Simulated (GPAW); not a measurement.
## AlN: converging an optical spectrum

Aim: the k-mesh of the sum at mesh points that the static response and the spectrum of AlN need.

Method: DFT, PBE, plane-wave PAW (GPAW data sets), scalar-relativistic, RPA, optical limit, in GPAW 26.7.0.

### 1. Starting point

The structure is cubic, space group F-43m (No. 216). Conventional cell: a = 4.368 Å, b = 4.368 Å, c = 4.368 Å, α = 90.00°, β = 90.00°, γ = 90.00°. Nearest to Al lie 4 N at 1.89 Å. Nearest to N lie 4 Al at 1.89 Å. Farther neighbours and most contacts between anions are not listed.

Structure file:

```cif
data_structure
_symmetry_space_group_name_H-M 'F-43m'
_symmetry_Int_Tables_number 216
_cell_length_a 4.3680
_cell_length_b 4.3680
_cell_length_c 4.3680
_cell_angle_alpha 90.000
_cell_angle_beta 90.000
_cell_angle_gamma 90.000
_cell_volume 83.34
loop_
_atom_site_label
_atom_site_type_symbol
_atom_site_symmetry_multiplicity
_atom_site_Wyckoff_symbol
_atom_site_fract_x
_atom_site_fract_y
_atom_site_fract_z
_atom_site_occupancy
Al1 Al 4 a 0.00000 0.00000 0.00000 1
N1 N 4 d 0.25000 0.25000 0.75000 1
```

### 2. Bands on a coarser mesh, 6×6×6

At the fixed density, many empty bands are solved on the mesh of the response, since the spectrum sums over them.

File nscf.py:

```python
from ase.dft.bandgap import bandgap
from gpaw import GPAW, FermiDirac

calc = GPAW('gs.gpw').fixed_density(kpts={'size': (6, 6, 6), 'gamma': True}, nbands=25, convergence={'bands': 19},
                                    occupations=FermiDirac(0.001), txt='nscf.txt')
print('gap (eV)', bandgap(calc, output=None)[0])
print('direct gap (eV)', bandgap(calc, direct=True, output=None)[0])
print('top band over the Fermi level (eV)', min(calc.get_eigenvalues(kpt=k)[18] for k in range(len(calc.get_ibz_k_points()))) - calc.get_fermi_level())
calc.write('full.gpw', mode='all')
```

On the command line:

```sh
$ OMP_NUM_THREADS=1 python nscf.py
```

Numbers of over 12 decimals in the logs are rounded to 6 here.

The program printed:

```text
Diagonalizing LCAO Hamiltonian
Converting LCAO to pw mode
convergence criteria:
- Maximum integral of absolute [eigenst]ate change: 4e-08 eV^2 / valence electron
maximum number of iterations: 150

SCF iterations
|iter     |      energy | eigst |  dens |
|iter:   1||             | +3.22 |       |
|iter:   2||             | +1.51 |       |
|iter:   3||             | -1.01 |       |
|iter:   4||             | -2.78 |       |
|iter:   5||             | -4.88 |       |
|iter:   6||             | -6.50 |       |
|iter:   7||             | -7.50c|       |
SCF steps: 7
  __  _  _
 | _ |_)|_||  |
 |__||  | ||/\| - 26.7.0

Versions:
  Python: 3.12.14
  ASE:    3.29.0
  Numpy:  2.5.5
  Scipy:  1.18.1
  Libxc:  7.0.0

Input parameters:
  mode=PW(ecut=550.0),
  convergence={'bands': 19},
  gpts=array([18, 18, 18]),
  kpts=MonkhorstPack(size=(6, 6, 6), gamma=True),
  maxiter=150,
  nbands=25,
  occupations=Occupations(name='fermi-dirac', width=0.001, fixmagmom=False),
  parallel={},
  xc=XC(name='PBE')

--- standard output ---
gap (eV) 3.288205
direct gap (eV) 4.150306
top band over the Fermi level (eV) 35.613035
```

Elapsed: 4.2 s, on 1 thread of Arm Neoverse V2, shared host; peak memory 0.13 GiB.

### 3. Spectrum

The spectrum is a sum over the zone, so the mesh is the first thing to converge.

File df.py:

```python
from gpaw.response.df import DielectricFunction

df = DielectricFunction('full.gpw', frequencies={'type': 'nonlinear', 'domega0': 0.03, 'omega2': 8},
                        ecut=70,
                        eta=0.12,
                        nbands=19,
                        txt='df.txt')
for direction in ['x']:
    df.get_dielectric_function(xc='RPA', direction=direction, filename=f'df_{direction}.csv')
```

On the command line:

```sh
$ OMP_NUM_THREADS=1 python df.py
```

The program printed:

```text
Using integrator: PointIntegrator
NonLinearFrequencyDescriptor(from 0.000 to 60.499 eV, 489 points)
Nonperiodic BCs:  [False False False]
Using integrator: PointIntegrator
NonLinearFrequencyDescriptor(from 0.000 to 60.499 eV, 489 points)
Nonperiodic BCs:  [False False False]

Calculating chi0 body with:
    Ground state adapter containing:
    Number of spins: 1
    Number of kpoints: 216
    Number of irreducible kpoints: 16
    Number of completely occupied states: 4
    Number of partially occupied states: 4

    Linear response parametrization:
    q_c: [0.0, 0.0, 0.0]
[...]
Calculating chi0 optical extensions with:
    Ground state adapter containing:
    Number of spins: 1
    Number of kpoints: 216
    Number of irreducible kpoints: 16
    Number of completely occupied states: 4
    Number of partially occupied states: 4

    Linear response parametrization:
    Number of frequency points: 489
    Planewave cutoff: 70.0
    Number of bands: 19
    Number of planewaves: 27
    Broadening (eta): 0.12
Integrating chi0 head and wings.

Symmetries of q_c:
    Direct symmetries (Uq -> q): 24
    Indirect symmetries (TUq -> q): 24
In total 48 allowed symmetries.

16 groups of equivalent kpoints. 92.592593% reduction.

Integral kind: spectral function wings
```

It took 1.8 s on 1 thread; peak memory 0.2 GiB.

The Im ε, E ∥ x has structure finer than the step of the table below, so its rows give means over 0.5 eV, whole bins alone (the curve runs from 0 to 14.0 eV). Peaks (eV: height): 6.18: 9.95, 7.50: 9.67, 8.03: 9.04, 9.35: 7.26, 11.18: 5.78, 11.71: 6.1, 12.18: 6.86.

Sum at mesh points, not converged in k; values under the direct gap are tails of Lorentzian lines. Im ε, E ∥ x against photon energy; means over each step:

| photon energy (eV) | Im ε, E ∥ x |
| --- | --- |
| 0.5 | 0.00684 |
| 1.0 | 0.0142 |
| 1.5 | 0.0229 |
| 2.0 | 0.0338 |
| 2.5 | 0.0496 |
| 3.0 | 0.0770 |
| 3.5 | 0.153 |
| 4.0 | 1.02 |
| 4.5 | 0.601 |
| 5.0 | 1.48 |
| 5.5 | 2.39 |
| 6.0 | 5.81 |
| 6.5 | 4.11 |
| 7.0 | 4.23 |
| 7.5 | 8.23 |
| 8.0 | 7.30 |
| 8.5 | 2.80 |
| 9.0 | 2.82 |
| 9.5 | 5.19 |
| 10.0 | 3.09 |
| 10.5 | 2.65 |
| 11.0 | 4.79 |
| 11.5 | 4.42 |
| 12.0 | 5.01 |
| 12.5 | 3.92 |
| 13.0 | 4.58 |
| 13.5 | 2.88 |

### 4. K-mesh of the sum at mesh points

A plain sum over mesh points converges slowly, because sharp features of the joint density of states are sampled at few places.

df.py is that of step 3.

Each run of this series follows a band step on its own mesh, and only the first axis is run.

| k-mesh of the sum at mesh points | electronic dielectric constant ε∞, mean over x, y and z (by symmetry where fewer were run) | against the last (%) | curve against the last (%) | time | memory (GiB) |
| --- | --- | --- | --- | --- | --- |
| 6×6×6 | 4.47 | +2.47 | 29.7 | 6 s | 0.2 |
| 8×8×8 | 4.379 | +0.39 | 23.3 | 8.8 s | 0.2 |
| 10×10×10 | 4.365 | +0.06 | 10.8 | 13 s | 0.21 |
| 12×12×12 | 4.363 | +0.01 | 6.5 | 19 s | 0.21 |
| 13×13×13 | 4.362 | +0.00 | 6.4 | 21 s | 0.21 |
| 19×19×19 | 4.362 | -0.01 | 3.3 | 51 s | 0.22 |
| 22×22×22 | 4.362 | +0.00 | 0.0 | 73 s | 0.23 |

The curve's departure is the area between Im ε of a run and of the last, over the area under the last, as far as both reach. Times are for 1 thread of Arm Neoverse V2, shared host, the bands' step included.

The Im ε has structure finer than the step of the table below, so its rows give means over 0.5 eV, whole bins alone (the curve runs from 0 to 14.0 eV). Peaks (eV: height): 6×6×6 6.18: 9.95, 7.50: 9.67, 8.03: 9.04, 9.35: 7.26, 11.18: 5.78, 11.71: 6.1, 12.18: 6.86; 12×12×12 7.04: 6.94, 8.03: 7.33, 10.17: 5.00, 11.71: 4.93, 12.92: 4.82; 22×22×22 7.85: 7.32, 11.25: 4.74, 12.92: 4.81.

The runs together. Im ε against photon energy; means over each step:

| photon energy (eV) | 6×6×6 | 12×12×12 | 22×22×22 |
| --- | --- | --- | --- |
| 0.5 | 0.00684 | 0.00615 | 0.00614 |
| 1.0 | 0.0142 | 0.0127 | 0.0127 |
| 1.5 | 0.0229 | 0.0202 | 0.0202 |
| 2.0 | 0.0338 | 0.0294 | 0.0293 |
| 2.5 | 0.0496 | 0.0416 | 0.0415 |
| 3.0 | 0.0770 | 0.0599 | 0.0596 |
| 3.5 | 0.153 | 0.0946 | 0.0923 |
| 4.0 | 1.02 | 0.261 | 0.217 |
| 4.5 | 0.601 | 0.681 | 0.715 |
| 5.0 | 1.48 | 1.30 | 1.33 |
| 5.5 | 2.39 | 2.46 | 2.53 |
| 6.0 | 5.81 | 3.84 | 3.61 |
| 6.5 | 4.11 | 4.35 | 4.66 |
| 7.0 | 4.23 | 6.45 | 6.15 |
| 7.5 | 8.23 | 6.56 | 6.71 |
| 8.0 | 7.30 | 6.97 | 6.91 |
| 8.5 | 2.80 | 4.30 | 4.25 |
| 9.0 | 2.82 | 2.65 | 2.74 |
| 9.5 | 5.19 | 3.79 | 3.77 |
| 10.0 | 3.09 | 4.26 | 4.24 |
| 10.5 | 2.65 | 3.78 | 3.81 |
| 11.0 | 4.79 | 4.15 | 4.19 |
| 11.5 | 4.42 | 4.33 | 4.29 |
| 12.0 | 5.01 | 4.05 | 4.04 |
| 12.5 | 3.92 | 4.24 | 4.26 |
| 13.0 | 4.58 | 4.57 | 4.60 |
| 13.5 | 2.88 | 3.64 | 3.65 |

From 8×8×8 on, the result stays within 1 % of the last run, at 12 % of its time. The whole curve is within 5 % from 19×19×19 on.

### 5. Results

| Item | Value |
| --- | --- |
| k-mesh of the sum at mesh points | 8×8×8 (4.379, 8.8 s) |

**Reading.** Settings that hold the static response within 1 %: k-mesh of the sum at mesh points: 8×8×8. The cheapest run is off by 2.5 %. For the whole curve within 5 %: k-mesh of the sum at mesh points: 19×19×19. The other settings weren't varied here. Convergence concerns the numerics only. Excitons and phonon-assisted transitions are missing; PBE gaps are as a rule too small, which pulls the onset down and ε∞ up. In the base run the sum runs over mesh points 0.42 Å⁻¹ apart with no interpolation, so peaks are partly noise of the mesh and static values carry its error.

[Machine, clock and banner lines and Python warnings are left out of the logs.]

[Logs are printed without paths, hosts, clocks, repeated set-up lines and the standing remarks that a program may print on its own settings, such as how far it seeks lower states.]

[Hosts, paths, dates, database ids (printed as entryN), source tags and the programs' standing remarks are cut or masked in the printed files.]
